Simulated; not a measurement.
## 19F NMR of paramagnetic KNiF3

How far does Ni shift the 19F and 39K resonances of KNiF3 at 340 K?

Program: an electronic-structure code. Level of theory: DFT, r2SCAN, plane-wave PAW, default files (PAW set soft_2), collinear spin, scalar-relativistic. Results are calculated unless marked as measured.

## 1. Starting point

Symmetry: Pm-3m, No. 221, cubic system. Conventional cell: a = 4.000 Å, b = 4.000 Å, c = 4.000 Å, α = 90.00°, β = 90.00°, γ = 90.00°. Nearest to Ni lie 6 F at 2.00 Å. Nearest to K lie 12 F at 2.83 Å. Nearest to F lie 2 Ni at 2.00 Å and 4 K at 2.83 Å. Nearest to F lie 2 Ni at 2.00 Å and 4 K at 2.83 Å. Farther neighbours and most contacts between anions are not listed.

Structure file:

```cif
data_structure
_symmetry_space_group_name_H-M 'Pm-3m'
_symmetry_Int_Tables_number 221
_cell_length_a 4.0000
_cell_length_b 4.0000
_cell_length_c 4.0000
_cell_angle_alpha 90.000
_cell_angle_beta 90.000
_cell_angle_gamma 90.000
_cell_volume 64.00
loop_
_atom_site_label
_atom_site_type_symbol
_atom_site_symmetry_multiplicity
_atom_site_Wyckoff_symbol
_atom_site_fract_x
_atom_site_fract_y
_atom_site_fract_z
_atom_site_occupancy
Ni1 Ni 1 b 0.50000 0.50000 0.50000 1
K1 K 1 a 0.00000 0.00000 0.00000 1
F1 F 3 c 0.50000 0.00000 0.50000 1
```

The cell is an entry of the Crystallography Open Database; it need not be the form that is stable at ambient conditions. The run's cell holds 10 atoms, a multiple of the primitive cell, so that one ion can be reversed against another. The atoms were relaxed beforehand at this level of theory at fixed cell, with all moments parallel.

## 2. Saturated spin state

With all Ni moments parallel, the spin density at each nucleus is that of the fully magnetised paramagnet.

input.yaml

```yaml
crystal:
  lattice:
    - [8.0, 0.0, 0.0]
    - [0.0, 4.0, 0.0]
    - [0.0, 0.0, 4.0]
  atoms:
    - { symbol: Ni, position: [0.25, 0.5, 0.5], spin: 2.0 }
    - { symbol: Ni, position: [0.75, 0.5, 0.5], spin: 2.0 }
    - { symbol: K, position: [0.0, 0.0, 0.0] }
    - { symbol: K, position: [0.5, 0.0, 0.0] }
    - { symbol: F, position: [0.25, 0.0, 0.5] }
    - { symbol: F, position: [0.75, 0.0, 0.5] }
    - { symbol: F, position: [0.0, 0.5, 0.5] }
    - { symbol: F, position: [0.5, 0.5, 0.5] }
    - { symbol: F, position: [0.25, 0.5, 0.0] }
    - { symbol: F, position: [0.75, 0.5, 0.0] }
magnetization:
  spin_polarized: true
kpoints:
  mp_grid: { grid: [3, 6, 6] }
scf:
  lower_state_search: "off"
  occupations: { method: fermi_dirac, width: 0.02 }
hamiltonian:
  xc: r2scan
output:
  efg:
    contact_densities: true
    quadrupole_moments_barn: { Ni: 0.162, K: 0.0603 }
  forces: false
  write_density: true
  write_potential: true
  elf: true
  volumetric_format: npy
```

On the command line:

```console
> dft run input.yaml --threads 4 --pin off --max-ram 8192MiB --backend cpu --events-out ev --progress --plain --runs-dir out
```

Numbers of over 12 decimals in the logs are rounded to 6 here.

The program printed:

```text
[a pick of lines, long numbers rounded; other set-up, energy and force rows are left out]
Functional definition: r2SCAN
Crystal: 10 atoms, lattice volume = 128.000 Å³
Basis set: ecut = 500 eV, 3269 PW (Γ), exchange–correlation on 240×120×120 points (64 copies of the dense FFT grid, shifted against one another)
Symmetry: 32 space group operations
Magnetic group: BNS 221.92 (UNI 1594), of the structure as read, at distance tolerance 5.0e-5 Å
k-points: 20 of 108
Functional: x = r2scan, c = r2scan; τ floored in thin density (d = 2e-4 eV/Å³)
SCF iter   1: F=-19490.444524 eV  HF=-19674.677539 eV  |F-HF|=1.84e2  |Δ(HF+E_count)|=         —  Δρ=3.24e-1 (↑1.38e-1 ↓3.24e-1)  dr2=1.95e2  dr2_τ=5.12e-1  dr2_m=1.44e1  M=0.299 μB ∫|m|=0.466 μB  β_m=0.30  ethr=3.10e-3  ⟨swp⟩=9.2  Hψ=10400  notcnv=0  defer=8
preconditioner: auto → Kerker (q_TF=auto, 2.601 Å⁻¹)  [metal: Δε(μ)=0.012 eV  Ē_g=15.955 eV  σ=0.020 eV  W_gap=0.15  n_scr=38 (ndim 8)  ℏωp=28.6 eV  f_vac=0.014  D(μ)=10.38/eV (n_scr^D=116)]
SCF iter   2: F=-19638.793789 eV  HF=-19640.455582 eV  |F-HF|=1.66e0  |Δ(HF+E_count)|=    3.42e1  Δρ=5.62e-2 (↑3.50e-2 ↓5.62e-2)  dr2=4.31e0  dr2_τ=3.80e-1  dr2_m=9.60e-1  M=3.452 μB ∫|m|=3.456 μB  β_m=1.20  ethr=3.10e-3  ⟨swp⟩=4.0  Hψ=6518  notcnv=0  defer=170
SCF iter   3: F=-19641.440717 eV  HF=-19640.137517 eV  |F-HF|=1.30e0  |Δ(HF+E_count)|=   3.18e-1  Δρ=3.74e-2 (↑3.40e-2 ↓3.74e-2)  dr2=2.48e0  dr2_τ=2.09e-2  dr2_m=5.60e-1  M=4.000 μB ∫|m|=4.073 μB  β_m=1.20  ethr=3.10e-3  ⟨swp⟩=2.6  Hψ=5190  notcnv=0  defer=203  κ⁻¹=1.0e0(r=1)
SCF iter   4: F=-19642.042413 eV  HF=-19641.220022 eV  |F-HF|=8.22e-1  |Δ(HF+E_count)|=    1.08e0  Δρ=2.16e-2 (↑2.15e-2 ↓2.16e-2)  dr2=1.61e0  dr2_τ=1.26e-2  dr2_m=2.03e-3  M=4.000 μB ∫|m|=4.089 μB  β_m=1.20  ethr=2.58e-3  ⟨swp⟩=2.2  Hψ=4891  notcnv=0  defer=221  κ⁻¹=1.6e-1(r=2)
SCF iter   5: F=-19642.689281 eV  HF=-19642.504370 eV  |F-HF|=1.85e-1  |Δ(HF+E_count)|=    1.28e0  Δρ=1.18e-2 (↑1.18e-2 ↓1.04e-2)  dr2=4.57e-1  dr2_τ=5.58e-3  dr2_m=4.84e-2  M=4.000 μB ∫|m|=4.094 μB  β_m=1.20  ethr=1.67e-3  ⟨swp⟩=3.1  Hψ=4917  notcnv=0  defer=220  κ⁻¹=3.3e-2(r=3)
SCF iter   6: F=-19642.827039 eV  HF=-19642.888262 eV  |F-HF|=6.12e-2  |Δ(HF+E_count)|=   3.84e-1  Δρ=6.69e-3 (↑6.07e-3 ↓6.69e-3)  dr2=1.86e-1  dr2_τ=1.97e-3  dr2_m=7.32e-4  M=4.000 μB ∫|m|=4.073 μB  β_m=1.20  ethr=4.76e-4  ⟨swp⟩=3.2  Hψ=4944  notcnv=0  defer=270  κ⁻¹=3.2e-3(r=4)
SCF iter   7: F=-19642.832408 eV  HF=-19642.893345 eV  |F-HF|=6.09e-2  |Δ(HF+E_count)|=   5.08e-3  Δρ=5.76e-3 (↑5.36e-3 ↓5.76e-3)  dr2=1.57e-1  dr2_τ=1.37e-3  dr2_m=1.45e-4  M=4.000 μB ∫|m|=4.072 μB  β_m=1.20  ethr=1.94e-4  ⟨swp⟩=1.5  Hψ=2676  notcnv=0  defer=271  κ⁻¹=5.4e-4(r=5)
SCF iter   8: F=-19642.861029 eV  HF=-19642.857771 eV  |F-HF|=3.26e-3  |Δ(HF+E_count)|=   3.56e-2  Δρ=3.09e-3 (↑2.57e-3 ↓3.09e-3)  dr2=2.42e-2  dr2_τ=2.99e-4  dr2_m=4.91e-4  M=4.000 μB ∫|m|=4.060 μB  β_m=1.20  ethr=1.63e-4  ⟨swp⟩=3.2  Hψ=4286  notcnv=0  defer=271  κ⁻¹=1.3e-4(r=6)
SCF iter   9: F=-19642.864800 eV  HF=-19642.857393 eV  |F-HF|=7.41e-3  |Δ(HF+E_count)|=   3.78e-4  Δρ=2.40e-3 (↑2.03e-3 ↓2.40e-3)  dr2=1.43e-2  dr2_τ=1.19e-4  dr2_m=7.92e-5  M=4.000 μB ∫|m|=4.063 μB  β_m=1.20  ethr=2.52e-5  ⟨swp⟩=2.3  Hψ=3127  notcnv=0  defer=280  κ⁻¹=1.2e-4(r=7)
SCF iter  10: F=-19642.868485 eV  HF=-19642.868332 eV  |F-HF|=1.53e-4  |Δ(HF+E_count)|=   1.09e-2  Δρ=1.00e-3 (↑1.00e-3 ↓9.11e-4)  dr2=3.03e-3  dr2_τ=3.82e-5  dr2_m=1.62e-5  M=4.000 μB ∫|m|=4.064 μB  β_m=1.20  ethr=1.49e-5  ⟨swp⟩=2.8  Hψ=4022  notcnv=0  defer=280  κ⁻¹=6.5e-5(r=8)
SCF iter  11: F=-19642.868926 eV  HF=-19642.869220 eV  |F-HF|=2.94e-4  |Δ(HF+E_count)|=   8.88e-4  Δρ=7.71e-4 (↑7.71e-4 ↓6.37e-4)  dr2=1.47e-3  dr2_τ=2.16e-5  dr2_m=1.59e-5  M=4.000 μB ∫|m|=4.064 μB  β_m=1.20  ethr=3.15e-6  ⟨swp⟩=2.3  Hψ=4046  notcnv=0  defer=280  κ⁻¹=1.8e-4(r=8)
SCF iter  12: F=-19642.869026 eV  HF=-19642.868436 eV  |F-HF|=5.90e-4  |Δ(HF+E_count)|=   7.83e-4  Δρ=3.32e-4 (↑2.84e-4 ↓3.32e-4)  dr2=1.64e-4  dr2_τ=3.99e-6  dr2_m=2.30e-6  M=4.000 μB ∫|m|=4.066 μB  β_m=1.20  ethr=1.53e-6  ⟨swp⟩=2.3  Hψ=4035  notcnv=0  defer=280  κ⁻¹=3.5e-5(r=8)
SCF iter  13: F=-19642.869061 eV  HF=-19642.868719 eV  |F-HF|=3.42e-4  |Δ(HF+E_count)|=   2.83e-4  Δρ=3.00e-4 (↑2.82e-4 ↓3.00e-4)  dr2=1.44e-4  dr2_τ=2.31e-6  dr2_m=1.05e-6  M=4.000 μB ∫|m|=4.066 μB  β_m=1.20  ethr=1.71e-7  ⟨swp⟩=2.0  Hψ=3480  notcnv=0  defer=280  κ⁻¹=3.2e-5(r=8)
SCF iter  14: F=-19642.869076 eV  HF=-19642.869078 eV  |F-HF|=2.28e-6  |Δ(HF+E_count)|=   3.59e-4  Δρ=1.31e-4 (↑1.12e-4 ↓1.31e-4)  dr2=4.40e-5  dr2_τ=3.65e-7  dr2_m=3.68e-7  M=4.000 μB ∫|m|=4.066 μB  β_m=1.20  ethr=1.50e-7  ⟨swp⟩=2.0  Hψ=4280  notcnv=0  defer=280  κ⁻¹=1.6e-5(r=8)
SCF iter  15: F=-19642.869083 eV  HF=-19642.869093 eV  |F-HF|=9.94e-6  |Δ(HF+E_count)|=   1.44e-5  Δρ=7.30e-5 (↑7.06e-5 ↓7.30e-5)  dr2=1.80e-5  dr2_τ=1.37e-7  dr2_m=7.15e-8  M=4.000 μB ∫|m|=4.066 μB  β_m=1.20  ethr=4.58e-8  ⟨swp⟩=1.0  Hψ=2120  notcnv=0  defer=280  κ⁻¹=5.3e-6(r=8)
SCF iter  16: F=-19642.869086 eV  HF=-19642.869086 eV  |F-HF|=6.21e-9  |Δ(HF+E_count)|=   6.45e-6  Δρ=2.65e-5 (↑2.15e-5 ↓2.65e-5)  dr2=1.99e-6  dr2_τ=3.78e-8  dr2_m=1.95e-8  M=4.000 μB ∫|m|=4.066 μB  β_m=1.20  ethr=1.88e-8  ⟨swp⟩=2.0  Hψ=3488  notcnv=0  defer=280  κ⁻¹=4.2e-5(r=8)
SCF iter  17: F=-19642.869087 eV  HF=-19642.869086 eV  |F-HF|=3.42e-7  |Δ(HF+E_count)|=   2.20e-7  Δρ=1.36e-5 (↑1.24e-5 ↓1.36e-5)  dr2=3.67e-7  dr2_τ=1.32e-8  dr2_m=1.91e-9  M=4.000 μB ∫|m|=4.066 μB  β_m=1.20  ethr=2.07e-9  ⟨swp⟩=2.0  Hψ=4000  notcnv=0  defer=280  κ⁻¹=1.4e-5(r=8)
SCF iter  18: F=-19642.869087 eV  HF=-19642.869087 eV  |F-HF|=1.48e-8  |Δ(HF+E_count)|=   3.45e-7  Δρ=7.80e-6 (↑7.80e-6 ↓7.72e-6)  dr2=1.72e-7  dr2_τ=4.76e-9  dr2_m=3.99e-10  M=4.000 μB ∫|m|=4.066 μB  β_m=1.20  ethr=3.82e-10  ⟨swp⟩=2.0  Hψ=2360  notcnv=0  defer=280  κ⁻¹=9.3e-6(r=8)
SCF iter  19: F=-19642.869087 eV  HF=-19642.869087 eV  |F-HF|=1.26e-8  |Δ(HF+E_count)|=   3.11e-8  Δρ=3.16e-6 (↑3.16e-6 ↓2.72e-6)  dr2=2.79e-8  dr2_τ=4.53e-10  dr2_m=5.15e-10  M=4.000 μB ∫|m|=4.066 μB  ethr=1.04e-10  ⟨swp⟩=11.9  Hψ=10076  notcnv=0
SCF 1 converged in 19 iterations: F = -19642.869087 eV  dr2 = 2.79e-8
SCF converged after 19 iterations
Magnetization: 4.0000 μB (50.0000 up, 46.0000 down)
Absolute magnetization: 4.0609 μB (∫|ρ↑−ρ↓|, with the PAW one-centre terms)
Per-site moments (μB) at R_I (Å): [(1.741602, 0.825000), (1.741602, 0.825000), (-0.000872071, 1.166726), (-0.000872071, 1.166726), (0.065354, 0.825000), (0.065354, 0.825000), (0.065354, 0.825000), (0.065354, 0.825000), (0.065354, 0.825000), (0.065354, 0.825000)]
Free energy (F): -19642.869087 eV
Fermi energy:    7.104947 eV
--- PAW observables at the nuclei: V_zz in 10²¹ V/m², potentials from the cell's mean, atoms counted from 1 ---
  atom   1  Ni V_zz =    -0.000001   η = 0.0000   by run symmetry: allowed   C_q = -0.0000 MHz
            electrostatic potential = -3564.627952 V   contact ρ = 130256.193349 e/Å³   contact ρ_s (e/Å³): all electrons -1.043885, valence +4.834990
  atom   2  Ni V_zz =    -0.000001   η = 0.0000   by run symmetry: allowed   C_q = -0.0000 MHz
            electrostatic potential = -3564.627952 V   contact ρ = 130256.193349 e/Å³   contact ρ_s (e/Å³): all electrons -1.043885, valence +4.834990
  atom   3  K  V_zz =    -0.000000   η = 0.0000   by run symmetry: allowed   C_q = -0.0000 MHz
            electrostatic potential = -2066.521666 V   contact ρ = 34722.717334 e/Å³   contact ρ_s (e/Å³): all electrons -0.020038, valence -0.019826
  atom   4  K  V_zz =    -0.000000   η = 0.0000   by run symmetry: allowed   C_q = -0.0000 MHz
            electrostatic potential = -2066.521666 V   contact ρ = 34722.717334 e/Å³   contact ρ_s (e/Å³): all electrons -0.020038, valence -0.019826
  atom   5  F  V_zz =   +10.839581   η = 0.0000   by run symmetry: allowed
            electrostatic potential = -738.170316 V   contact ρ = 3119.546899 e/Å³   contact ρ_s (e/Å³): all electrons +0.971846, valence +1.148414
  atom   6  F  V_zz =   +10.839581   η = 0.0000   by run symmetry: allowed
            electrostatic potential = -738.170316 V   contact ρ = 3119.546899 e/Å³   contact ρ_s (e/Å³): all electrons +0.971846, valence +1.148414
  atom   7  F  V_zz =   +10.839581   η = 0.0000   by run symmetry: allowed
            electrostatic potential = -738.170315 V   contact ρ = 3119.546899 e/Å³   contact ρ_s (e/Å³): all electrons +0.971845, valence +1.148412
  atom   8  F  V_zz =   +10.839581   η = 0.0000   by run symmetry: allowed
            electrostatic potential = -738.170315 V   contact ρ = 3119.546899 e/Å³   contact ρ_s (e/Å³): all electrons +0.971845, valence +1.148412
  atom   9  F  V_zz =   +10.839581   η = 0.0000   by run symmetry: allowed
            electrostatic potential = -738.170316 V   contact ρ = 3119.546899 e/Å³   contact ρ_s (e/Å³): all electrons +0.971846, valence +1.148414
  atom  10  F  V_zz =   +10.839581   η = 0.0000   by run symmetry: allowed
            electrostatic potential = -738.170316 V   contact ρ = 3119.546899 e/Å³   contact ρ_s (e/Å³): all electrons +0.971846, valence +1.148414
--- Band table (eV; the first three rows and the last of 40) ---
  k-point 0 ↑: bands = ["-102.1351", "-102.1351", "-61.0316", "-61.0313", "-61.0313", "-61.0313", "-61.0312", "-61.0312", "-23.1866", "-23.1576", "-18.2108", "-18.0712", "-17.7376", "-17.6236", "-17.6236", "-17.6164", "-5.9125", "-5.9125", "-5.9125", "-5.9039", "-5.8588", "-5.8588", "-0.6586", "0.5006", "0.5006", "0.5006", "0.6287", "0.6287", "1.7142", "1.7995", "1.7995", "2.2676", "2.4863", "2.4863", "2.4863", "2.5274", "2.5274", "2.7151", "2.7151", "2.7151", "3.0906", "3.0906", "3.0918", "3.9422", "3.9422", "3.9422", "3.9518", "4.5498", "4.6360", "4.6360", "10.5588", "13.5665", "14.1474", "14.1975", "14.1975", "15.1970", "16.4891", "16.7959", "16.7959", "16.7959"]
  k-point 1 ↑: bands = ["-102.1351", "-102.1351", "-61.0316", "-61.0314", "-61.0313", "-61.0312", "-61.0312", "-61.0312", "-23.1794", "-23.1527", "-18.1804", "-18.0298", "-17.7423", "-17.6477", "-17.6342", "-17.6218", "-5.9248", "-5.9105", "-5.8993", "-5.8993", "-5.8917", "-5.8468", "-0.6904", "0.1584", "0.2475", "0.5261", "0.5261", "0.6862", "1.1774", "1.7609", "2.0501", "2.2445", "2.2885", "2.3033", "2.3077", "2.3077", "2.4300", "2.5903", "2.6326", "2.6326", "3.0909", "3.4613", "3.7238", "3.9446", "4.1641", "4.1641", "4.1646", "4.6338", "4.6685", "4.8877", "11.0660", "13.7759", "14.4329", "14.4698", "14.4758", "15.4573", "16.6434", "16.7600", "16.8278", "16.8278"]
  k-point 2 ↑: bands = ["-102.1351", "-102.1351", "-61.0316", "-61.0315", "-61.0315", "-61.0312", "-61.0312", "-61.0312", "-23.1649", "-23.1428", "-18.1120", "-17.9266", "-17.7518", "-17.7033", "-17.6895", "-17.6183", "-5.9664", "-5.9557", "-5.9061", "-5.8724", "-5.8724", "-5.8225", "-0.8401", "-0.4122", "-0.2739", "0.5886", "0.5886", "0.7208", "0.8403", "1.6836", "1.8575", "1.8722", "1.9611", "1.9611", "2.1771", "2.2313", "2.3207", "2.5572", "2.5572", "2.9628", "3.0915", "3.6572", "3.9493", "4.3310", "4.4906", "4.4972", "4.4972", "4.6297", "4.7652", "5.5644", "12.3412", "14.2787", "14.7420", "14.9310", "15.2531", "16.1177", "16.5400", "16.8832", "16.8832", "16.9757"]
  k-point 19 ↓: bands = ["-98.7844", "-98.7844", "-57.8446", "-57.8446", "-57.8446", "-57.8446", "-57.8445", "-57.8442", "-23.1355", "-23.1292", "-17.6492", "-17.6062", "-17.5969", "-17.5969", "-17.5887", "-17.5887", "-6.0691", "-6.0691", "-6.0281", "-6.0138", "-6.0138", "-5.8854", "-0.8948", "-0.5652", "0.8196", "1.0299", "1.0594", "1.0634", "1.0943", "1.1862", "1.2383", "1.2383", "1.5367", "1.5367", "2.6534", "2.6534", "3.0400", "3.0400", "3.1728", "3.1820", "5.5585", "5.5585", "5.6894", "5.6894", "5.7425", "5.7556", "9.0133", "9.7698", "10.1437", "10.1439", "14.6254", "14.8188", "14.8476", "14.8476", "15.7245", "15.7245", "16.1883", "17.1864", "18.1434", "18.1434"]
```

Run time: 21 s. Hardware: 4 threads of Arm Neoverse V2, shared host; peak memory 0.93 GiB; 76 s of CPU time.

The cell holds 4.00 μB on 2 Ni, so S = 1.00. The contact field is B = (2μ₀/3) μB ρ_s, 7.769 T for 1 e/Å³, and A_iso = γB/(2πS) sums over all ions. The valence part leaves out the polarisation of the shells that the files keep in the core (H has none; for Li and Na most or all inner electrons count as valence):

| site | atom | atoms in cell | links to Ni | field (T) | valence part (T) | A_iso (MHz) |
| --- | --- | --- | --- | --- | --- | --- |
| F | 5 | 6 | bonded to 2 Ni at 2.00 Å | 7.55 | 8.92 | 303 |
| K | 3 | 2 | 8 Ni through links of 90° (24) | -0.156 | -0.154 | -0.310 |

Spin density in the ac plane at fractional y = 0.500, with atoms of Ni and F within 0.2 Å of it.

Ten even steps from '_' (0.0 e/Å³) to '@' (5.2 e/Å³), each cell a mean:
```
____________________________________________
____________________________________________
____________________________________________
__________..____________________..__________
________..**==________________..**==________
________--@@**..______________--@@**..______
__________--..__________________--..________
____________________________________________
____________________________________________
____________________________________________
____________________________________________
```
Columns run along a (8.0 Å), rows up along c (4.0 Å). Atoms in or near the plane, at fractional coordinates: Ni at (0.25, 0.50), Ni at (0.75, 0.50), F at (0.00, 0.50), F at (0.50, 0.50), F at (0.25, 0.00), F at (0.75, 0.00).

(Continued in part 2 of 2.)

[Logs are printed without paths, hosts, clocks, repeated set-up lines and the standing remarks that a program may print on its own settings, such as how far it seeks lower states.]

[Hosts, paths, dates, database ids (printed as entryN), source tags and the programs' standing remarks are cut or masked in the printed files.]
